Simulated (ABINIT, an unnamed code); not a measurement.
**How the form of the self-energy moves the gap of CaF2 (Fluorite)**

Wanted: the gap of CaF2 (Fluorite) under several approximations, with cost.

Method: PBE and many-body steps on it, plane waves, in ABINIT 10.8.3.

## (1) The starting structure

The structure is cubic, space group Fm-3m (No. 225). The conventional cell has a = 5.462 Å, b = 5.462 Å, c = 5.462 Å, α = 90.00°, β = 90.00°, γ = 90.00°. Nearest to Ca lie 8 F at 2.37 Å. F has 4 Ca at 2.37 Å nearest. Farther neighbours and most contacts between anions are not listed.

The cell and positions come from the Crystallography Open Database and are kept as given unless a step says otherwise.

## (2) Empty states on the mesh, 6×6×6 mesh, 385 bands

This step: ABINIT 10.8.3; DFT, PBE, plane waves, norm-conserving pseudopotentials.

The sums over transitions need many empty states on a uniform mesh; this step solves for them.

Contents of run.abi:

```
acell 3*1.0 Angstrom
rprim 
  -0.000000000000 2.731000000000 2.731000000000
  2.731000000000 0.000000000000 2.731000000000
  2.731000000000 2.731000000000 -0.000000000000
ntypat 2
znucl 20 9
natom 3
typat 1 2 2
xred 
  0.000000000000 0.000000000000 0.000000000000
  0.250000000000 0.250000000000 0.250000000000
  0.750000000000 0.750000000000 0.750000000000
pp_dirpath "pseudos"
pseudos "Ca.upf, F.upf"
ecut 36
ngkpt 6 6 6
nshiftk 1
shiftk 0 0 0
kptopt 1
chksymbreak 0
irdden 1
istwfk *1
nband 385
prtvol 0
optdriver 6
gwr_task "HDIAGO"
paral_kgb 0
occopt 1
indata_prefix "in"
outdata_prefix "out"
tmpdata_prefix "tmp"
```

The run is started by

```bash
> OMP_NUM_THREADS=1 mpirun -n 4 abinit run.abi > log
```

Output:

```text
.Version 10.8.3 of ABINIT. v10.8.2 released Aug 2026.

 Symmetries : space group Fm -3 m (#225); Bravais cF (face-center cubic)
[... echo of the input left out ...]
== DATASET  1 ==================================================================
-   mpi_nproc: 4, omp_nthreads: 1 (-1 if OMP is not activated)

--- !DatasetInfo
iteration_state: {dtset: 1, }
dimensions: {natom: 3, nkpt: 16, mband: 385, nsppol: 1, nspinor: 1, nspden: 1, mpw: 2874, }
cutoff_energies: {ecut:  36.0, pawecutdg:  -1.0, }
[...]
Indirect band gap semiconductor
 Fundamental gap:     7.332 (eV)
   VBM:     1.210 (eV) at k: [ 5.0000E-01,  5.0000E-01,  0.0000E+00]
   CBM:     8.542 (eV) at k: [ 0.0000E+00,  0.0000E+00,  0.0000E+00]
 Direct gap:         7.585 (eV) at k: [ 0.0000E+00,  0.0000E+00,  0.0000E+00]

== END DATASET(S) ==============================================================
================================================================================

 -outvars: echo values of variables after computation  --------
           etotal      0.0000000000E+00
            nband         385
             nkpt          16
          spgroup         225
 [... the other variables as echoed above ...]

 Calculation completed.
```

Elapsed: 2 min, on 4 MPI ranks of Intel Xeon Platinum 8259CL at 2.50GHz (Skylake/Cascade Lake), shared host; peak memory 2 GiB; 8.1 min of CPU time.

Numbers from this step:

| Item | Value |
| --- | --- |
| gap | 7.332 eV |
| k of the valence top | 0.5, 0.5, 0 |
| k of the conduction bottom | 0, 0, 0 |
| least direct gap | 7.585 eV |
| k points computed | 16 |
| lowest point of the top converged band, above the valence top | 240.7299 eV |

On this mesh the gap is 7.332 eV.

The density comes from a self-consistent run that is not shown.

## (3) Screening, 6×6×6 mesh, 161 bands, screening to 212.2 eV

The RPA dielectric matrix is built and inverted for each q.

This step: RPA screening on PBE, plane waves, norm-conserving pseudopotentials.

run.abi, as its differences from that of step 2:

```diff
@@ -21,10 +21,11 @@
 chksymbreak 0
-irdden 1
 istwfk *1
-nband 385
-prtvol 0
-optdriver 6
-gwr_task "HDIAGO"
-paral_kgb 0
 occopt 1
+irdwfk 1
+optdriver 3
+nband 161
+ecuteps 7.8
+inclvkb 2
+awtr 1
+symchi 1
 indata_prefix "in"
```

Output:

```text
.Version 10.8.3 of ABINIT. v10.8.2 released Aug 2026.

 Symmetries : space group Fm -3 m (#225); Bravais cF (face-center cubic)
[... echo of the input left out ...]
== DATASET  1 ==================================================================
-   mpi_nproc: 4, omp_nthreads: 1 (-1 if OMP is not activated)

--- !DatasetInfo
iteration_state: {dtset: 1, }
dimensions: {natom: 3, nkpt: 16, mband: 161, nsppol: 1, nspinor: 1, nspden: 1, mpw: 2874, }
cutoff_energies: {ecut:  36.0, pawecutdg:  -1.0, }
electrons: {nelect:   2.40000000E+01, charge:   0.00000000E+00, occopt:   1.00000000E+00, tsmear:   1.00000000E-02, }

 SCREENING: Calculation of the susceptibility and dielectric matrices

 Based on a program developped by R.W. Godby, V. Olevano, G. Onida, and L. Reining.
 Incorporated in ABINIT by V. Olevano, G.-M. Rignanese, and M. Torrent.
.Using double precision arithmetic ; gwpc =  8

[... cell and pseudopotentials left out ...]
--------------------------------------------------------------------------------

 ==== K-mesh for the wavefunctions ====
 Number of points in the irreducible wedge :    16
[... list of points left out ...]
 Together with 48 symmetry operations and time-reversal symmetry
 yields   216 points in the full Brillouin Zone.

 ==== Q-mesh for the screening function ====
 Number of points in the irreducible wedge :    16
[... list of points left out ...]
 Together with 48 symmetry operations and time-reversal symmetry
 yields   216 points in the full Brillouin Zone.

 setmesh: FFT mesh size selected  =    30x   30x   30
          total number of points  =        27000

 vcoul_init : cutoff-mode = AUXILIARY_FUNCTION
 q-points for optical limit:   1
     1)      0.000010    0.000020    0.000030

- screening: taking advantage of time-reversal symmetry
- Maximum band index for partially occupied states nbvw = 12
- Remaining bands to be divided among processors   nbcw = 149
- Number of bands treated by each node ~37

 Number of electrons calculated from density =   24.0000; Expected =   24.0000
 average of density, n =  0.087301
 r_s =    1.3984
 omega_plasma =   28.5013 [eV]

 calculating chi0 at frequencies [eV] :
  1    0.000000E+00    0.000000E+00
  2    0.000000E+00    2.850135E+01

--------------------------------------------------------------------------------
  q-point number  1        q = ( 0.000000, 0.000000, 0.000000) [r.l.u.]
--------------------------------------------------------------------------------
[... chi0 elements left out ...]
 For q-point:  0.000010 0.000020 0.000030
  dielectric constant =   2.1787
  dielectric constant without local fields =   2.3653

  Average fulfillment of the sum rule on Im[epsilon] for q-point    1 :     73.10  [%]
[... wings left out ...]
  q-point number  2        q = ( 0.166667, 0.000000, 0.000000) [r.l.u.]
--------------------------------------------------------------------------------
[... chi0 elements left out ...]
  Average fulfillment of the sum rule on Im[epsilon] for q-point    2 :     82.83  [%]

 [... 14 further q-points ...]
```

Elapsed: 11 min, on 4 MPI ranks; peak memory 2 GiB.

Numbers from this step:

* ε∞ with local fields, on this mesh, along the program's q direction: 2.179
* the same without local fields: 2.365
* plasma frequency: 28.50 eV
* plane waves in the screening matrix: 283

Local fields lower ε∞ by 8 %.

## (4) G0W0, Godby-Needs plasmon pole

The self-energy is evaluated for the states that the input lists, and the levels follow from it, in one-shot runs by the linearised quasiparticle equation.

This step: G0W0 on PBE, plane waves, norm-conserving pseudopotentials.

run.abi, as its differences from that of step 3:

```diff
@@ -24,8 +24,17 @@
 irdwfk 1
-optdriver 3
+optdriver 4
 nband 161
+gwcalctyp 0
+ecutsigx 36
+symsigma 1
+nkptgw 2
+kptgw 
+  0.5000000000 0.5000000000 0.0000000000
+  0.0000000000 0.0000000000 0.0000000000
+bdgw 
+  10 14
+  10 15
 ecuteps 7.8
-inclvkb 2
-awtr 1
-symchi 1
+irdscr 1
+ppmodel 1
 indata_prefix "in"
```

Output:

```text
.Version 10.8.3 of ABINIT. v10.8.2 released Aug 2026.

 Symmetries : space group Fm -3 m (#225); Bravais cF (face-center cubic)
[... echo of the input left out ...]
== DATASET  1 ==================================================================
-   mpi_nproc: 4, omp_nthreads: 1 (-1 if OMP is not activated)

--- !DatasetInfo
iteration_state: {dtset: 1, }
dimensions: {natom: 3, nkpt: 16, mband: 161, nsppol: 1, nspinor: 1, nspden: 1, mpw: 2874, }
cutoff_energies: {ecut:  36.0, pawecutdg:  -1.0, }
electrons: {nelect:   2.40000000E+01, charge:   0.00000000E+00, occopt:   1.00000000E+00, tsmear:   1.00000000E-02, }

 SIGMA: Calculation of the GW corrections

 Based on a program developped by R.W. Godby, V. Olevano, G. Onida, and L. Reining.
 Incorporated in ABINIT by V. Olevano, G.-M. Rignanese, and M. Torrent.
.Using double precision arithmetic ; gwpc =  8

[... cell and pseudopotentials left out ...]
--------------------------------------------------------------------------------

 ==== K-mesh for the wavefunctions ====
 Number of points in the irreducible wedge :    16
[... list of points left out ...]
 Together with 48 symmetry operations and time-reversal symmetry
 yields   216 points in the full Brillouin Zone.

 ==== Q-mesh for screening function ====
 Number of points in the irreducible wedge :    16
[... list of points left out ...]
 Together with 48 symmetry operations and time-reversal symmetry
 yields   216 points in the full Brillouin Zone.

 vcoul_init : cutoff-mode = AUXILIARY_FUNCTION
 q-points for optical limit:   1
     1)      0.000010    0.000020    0.000030
 setmesh: FFT mesh size selected  =    40x   40x   40
          total number of points  =        64000

 Number of electrons calculated from density =   24.0000; Expected =   24.0000
 average of density, n =  0.087301
 r_s =    1.3984
 omega_plasma =   28.5013 [eV]

 === KS Band Gaps ===
  >>>> For spin  1
   Minimum direct gap =   7.5850 [eV], located at k-point      :   0.0000  0.0000  0.0000
   Fundamental gap    =   7.3322 [eV], Top of valence bands at :   0.5000  0.5000  0.0000
                                       Bottom of conduction at :   0.0000  0.0000  0.0000
 SIGMA fundamental parameters:
 PLASMON POLE MODEL  1
 number of plane-waves for SigmaX                 2741
 number of plane-waves for SigmaC and W            283
 number of plane-waves for wavefunctions          2741
 number of bands                                   161
 number of independent spin polarizations            1
 number of spinorial components                      1
 number of k-points in IBZ                          16
 number of q-points in IBZ                          16
 number of symmetry operations                      48
 number of k-points in BZ                          216
 number of q-points in BZ                          216
 number of frequencies for dSigma/dE                 9
 frequency step for dSigma/dE [eV]                0.25
 number of omega for Sigma on real axis              0
 max omega for Sigma on real axis  [eV]           0.00
 zcut for avoiding poles [eV]                     0.10

 EPSILON^-1 parameters (SCR file):
 dimension of the eps^-1 matrix on file            283
 dimension of the eps^-1 matrix used               283
 number of plane-waves for wavefunctions          2741
 number of bands                                   161
 number of q-points in IBZ                          16
 number of frequencies                               2
 number of real frequencies                          1
 number of imag frequencies                          1

 matrix elements of self-energy operator (all in [eV])

 Perturbative Calculation

--- !SelfEnergy_ee
iteration_state: {dtset: 1, }
kpoint     : [   0.500,    0.500,    0.000, ]
spin       : 1
KS_gap     :    8.145
QP_gap     :   12.500
Delta_QP_KS:    4.355
data: !SigmaeeData |
     Band     E0 <VxcDFT>   SigX SigC(E0)      Z dSigC/dE  Sig(E)    E-E0       E
       10   0.851 -22.573 -30.137   4.902   0.814  -0.229 -24.739  -2.166  -1.315
       11   0.851 -22.573 -30.137   4.902   0.814  -0.229 -24.739  -2.166  -1.315
       12   1.210 -23.182 -30.767   4.986   0.813  -0.230 -25.296  -2.113  -0.904
       13   9.354 -13.312  -7.386  -3.368   0.876  -0.141 -11.070   2.242  11.596
       14  10.751 -15.901  -8.408  -3.998   0.872  -0.147 -12.853   3.048  13.799

--- !SelfEnergy_ee
iteration_state: {dtset: 1, }
kpoint     : [   0.000,    0.000,    0.000, ]
spin       : 1
KS_gap     :    7.585
QP_gap     :   10.662
Delta_QP_KS:    3.077
data: !SigmaeeData |
     Band     E0 <VxcDFT>   SigX SigC(E0)      Z dSigC/dE  Sig(E)    E-E0       E
       10   0.957 -22.744 -30.353   4.929   0.814  -0.229 -24.925  -2.181  -1.224
       11   0.957 -22.744 -30.353   4.929   0.814  -0.229 -24.925  -2.181  -1.224
       12   0.957 -22.744 -30.353   4.929   0.814  -0.229 -24.925  -2.181  -1.224
       13   8.542  -9.286  -5.120  -3.159   0.890  -0.124  -8.390   0.896   9.437
       14  10.399 -14.763  -7.265  -4.049   0.874  -0.144 -11.748   3.015  13.415
       15  10.399 -14.763  -7.265  -4.049   0.874  -0.144 -11.748   3.015  13.415

== END DATASET(S) ==============================================================
================================================================================

 -outvars: echo values of variables after computation  --------
           etotal      0.0000000000E+00
            nband         161
             nkpt          16
          spgroup         225
 [... the other variables as echoed above ...]

 Calculation completed.
```

Run time: 75 s. Hardware: 4 MPI ranks; peak memory 2 GiB.

Numbers from this step:

| Quantity | Value |
| --- | --- |
| G0W0 gap on the points computed | 10.34 eV |
| starting gap on the mesh | 7.332 eV |
| k of the valence top | 0.5, 0.5, 0 |
| k of the conduction bottom | 0, 0, 0 |
| Z at the valence top | 0.813 |
| Z at the conduction bottom | 0.89 |
| least direct G0W0 gap on the computed points | 10.66 eV |

The gap on the mesh goes from 7.33 eV to 10.34 eV, a correction of +3.01 eV.

## (5) G0W0, Hybertsen-Louie plasmon pole

run.abi, as its differences from that of step 4:

```diff
@@ -38,3 +38,3 @@
 irdscr 1
-ppmodel 1
+ppmodel 2
 indata_prefix "in"
```

Output:

```text
.Version 10.8.3 of ABINIT. v10.8.2 released Aug 2026.

 Symmetries : space group Fm -3 m (#225); Bravais cF (face-center cubic)
[... echo of the input left out ...]
== DATASET  1 ==================================================================
-   mpi_nproc: 4, omp_nthreads: 1 (-1 if OMP is not activated)

--- !DatasetInfo
iteration_state: {dtset: 1, }
dimensions: {natom: 3, nkpt: 16, mband: 161, nsppol: 1, nspinor: 1, nspden: 1, mpw: 2874, }
cutoff_energies: {ecut:  36.0, pawecutdg:  -1.0, }
electrons: {nelect:   2.40000000E+01, charge:   0.00000000E+00, occopt:   1.00000000E+00, tsmear:   1.00000000E-02, }

 SIGMA: Calculation of the GW corrections

 Based on a program developped by R.W. Godby, V. Olevano, G. Onida, and L. Reining.
 Incorporated in ABINIT by V. Olevano, G.-M. Rignanese, and M. Torrent.
.Using double precision arithmetic ; gwpc =  8

[... cell and pseudopotentials left out ...]
--------------------------------------------------------------------------------

 ==== K-mesh for the wavefunctions ====
 Number of points in the irreducible wedge :    16
[... list of points left out ...]
 Together with 48 symmetry operations and time-reversal symmetry
 yields   216 points in the full Brillouin Zone.

 ==== Q-mesh for screening function ====
 Number of points in the irreducible wedge :    16
[... list of points left out ...]
 Together with 48 symmetry operations and time-reversal symmetry
 yields   216 points in the full Brillouin Zone.

 vcoul_init : cutoff-mode = AUXILIARY_FUNCTION
 q-points for optical limit:   1
     1)      0.000010    0.000020    0.000030
 setmesh: FFT mesh size selected  =    40x   40x   40
          total number of points  =        64000

 Number of electrons calculated from density =   24.0000; Expected =   24.0000
[...]
number of omega for Sigma on real axis              0
 max omega for Sigma on real axis  [eV]           0.00
 zcut for avoiding poles [eV]                     0.10

 EPSILON^-1 parameters (SCR file):
 dimension of the eps^-1 matrix on file            283
 dimension of the eps^-1 matrix used               283
 number of plane-waves for wavefunctions          2741
 number of bands                                   161
 number of q-points in IBZ                          16
 number of frequencies                               2
 number of real frequencies                          1
 number of imag frequencies                          1

 matrix elements of self-energy operator (all in [eV])

 Perturbative Calculation

--- !SelfEnergy_ee
iteration_state: {dtset: 1, }
kpoint     : [   0.500,    0.500,    0.000, ]
spin       : 1
KS_gap     :    8.145
QP_gap     :   13.171
Delta_QP_KS:    5.026
data: !SigmaeeData |
     Band     E0 <VxcDFT>   SigX SigC(E0)      Z dSigC/dE  Sig(E)    E-E0       E
       10   0.851 -22.573 -30.137   4.127   0.877  -0.141 -25.586  -3.014  -2.162
       11   0.851 -22.573 -30.137   4.127   0.877  -0.141 -25.586  -3.014  -2.162
       12   1.210 -23.182 -30.767   4.210   0.876  -0.141 -26.139  -2.957  -1.748
[...]
--- !SelfEnergy_ee
iteration_state: {dtset: 1, }
kpoint     : [   0.000,    0.000,    0.000, ]
spin       : 1
KS_gap     :    7.585
QP_gap     :   11.295
Delta_QP_KS:    3.710
data: !SigmaeeData |
     Band     E0 <VxcDFT>   SigX SigC(E0)      Z dSigC/dE  Sig(E)    E-E0       E
[...]
14  10.399 -14.763  -7.265  -4.341   0.903  -0.107 -11.913   2.850  13.250
       15  10.399 -14.763  -7.265  -4.341   0.903  -0.107 -11.913   2.850  13.250

== END DATASET(S) ==============================================================
================================================================================

 -outvars: echo values of variables after computation  --------
           etotal      0.0000000000E+00
            nband         161
             nkpt          16
          spgroup         225
 [... the other variables as echoed above ...]

 Calculation completed.
```

Run time: 88 s. Hardware: 4 MPI ranks; peak memory 1.9 GiB.

Numbers from this step:

```
G0W0 gap on the points computed              : 10.98 eV
starting gap on the mesh                     : 7.332 eV
k of the valence top                         : 0.5, 0.5, 0
k of the conduction bottom                   : 0, 0, 0
Z at the valence top                         : 0.876
Z at the conduction bottom                   : 0.918
least direct G0W0 gap on the computed points : 11.29 eV
```

Against G0W0 in ABINIT (6×6×6 mesh, 161 bands, screening to 212.2 eV, Godby-Needs plasmon pole), the gap moves by +0.636 eV.

## (6) G0W0, Engel-Farid plasmon pole

run.abi, as its differences from that of step 5:

```diff
@@ -38,3 +38,3 @@
 irdscr 1
-ppmodel 2
+ppmodel 4
 indata_prefix "in"
```

Output:

```text
.Version 10.8.3 of ABINIT. v10.8.2 released Aug 2026.

 Symmetries : space group Fm -3 m (#225); Bravais cF (face-center cubic)
[... echo of the input left out ...]
== DATASET  1 ==================================================================
-   mpi_nproc: 4, omp_nthreads: 1 (-1 if OMP is not activated)

--- !DatasetInfo
iteration_state: {dtset: 1, }
dimensions: {natom: 3, nkpt: 16, mband: 161, nsppol: 1, nspinor: 1, nspden: 1, mpw: 2874, }
cutoff_energies: {ecut:  36.0, pawecutdg:  -1.0, }
[...]
Band     E0 <VxcDFT>   SigX SigC(E0)      Z dSigC/dE  Sig(E)    E-E0       E
[...]
14  10.399 -14.763  -7.265  -4.156   0.879  -0.138 -11.825   2.938  13.337
       15  10.399 -14.763  -7.265  -4.156   0.879  -0.138 -11.825   2.938  13.337

== END DATASET(S) ==============================================================
================================================================================

 -outvars: echo values of variables after computation  --------
           etotal      0.0000000000E+00
            nband         161
             nkpt          16
          spgroup         225
 [... the other variables as echoed above ...]

 Calculation completed.
```

It took 40 s on 4 MPI ranks; peak memory 1.9 GiB.

This step gave:

- G0W0 gap on the points computed: 10.46 eV
- starting gap on the mesh: 7.332 eV
- k of the valence top: 0.5, 0.5, 0
- k of the conduction bottom: 0, 0, 0
- least direct G0W0 gap on the computed points: 10.79 eV

Against G0W0 in ABINIT (6×6×6 mesh, 161 bands, screening to 212.2 eV, Godby-Needs plasmon pole), the gap moves by +0.124 eV.

[end of part 1 of 2]

[Paths, hosts, dates, memory and timing lines, banners, echoed tables and standing remarks are left out of the program output.]

[Logs are printed without paths, hosts, clocks, repeated set-up lines and the standing remarks that a program may print on its own settings, such as how far it seeks lower states.]

[Runs of the session that timed out or met a known fault of the program may be left out.]

[Hosts, paths, dates, database ids (printed as entryN), source tags and the programs' standing remarks are cut or masked in the printed files.]

[G0W0 gaps are taken among the corrected bands and points alone; a level outside them can change the order at an edge.]

[Where the unnamed code stands beside ABINIT at settings called matched, ABINIT's density can come from a denser mesh and the files from another edition; pairs whose starting gaps differed by over 0.03 eV were left out, so agreement reads better than it is.]
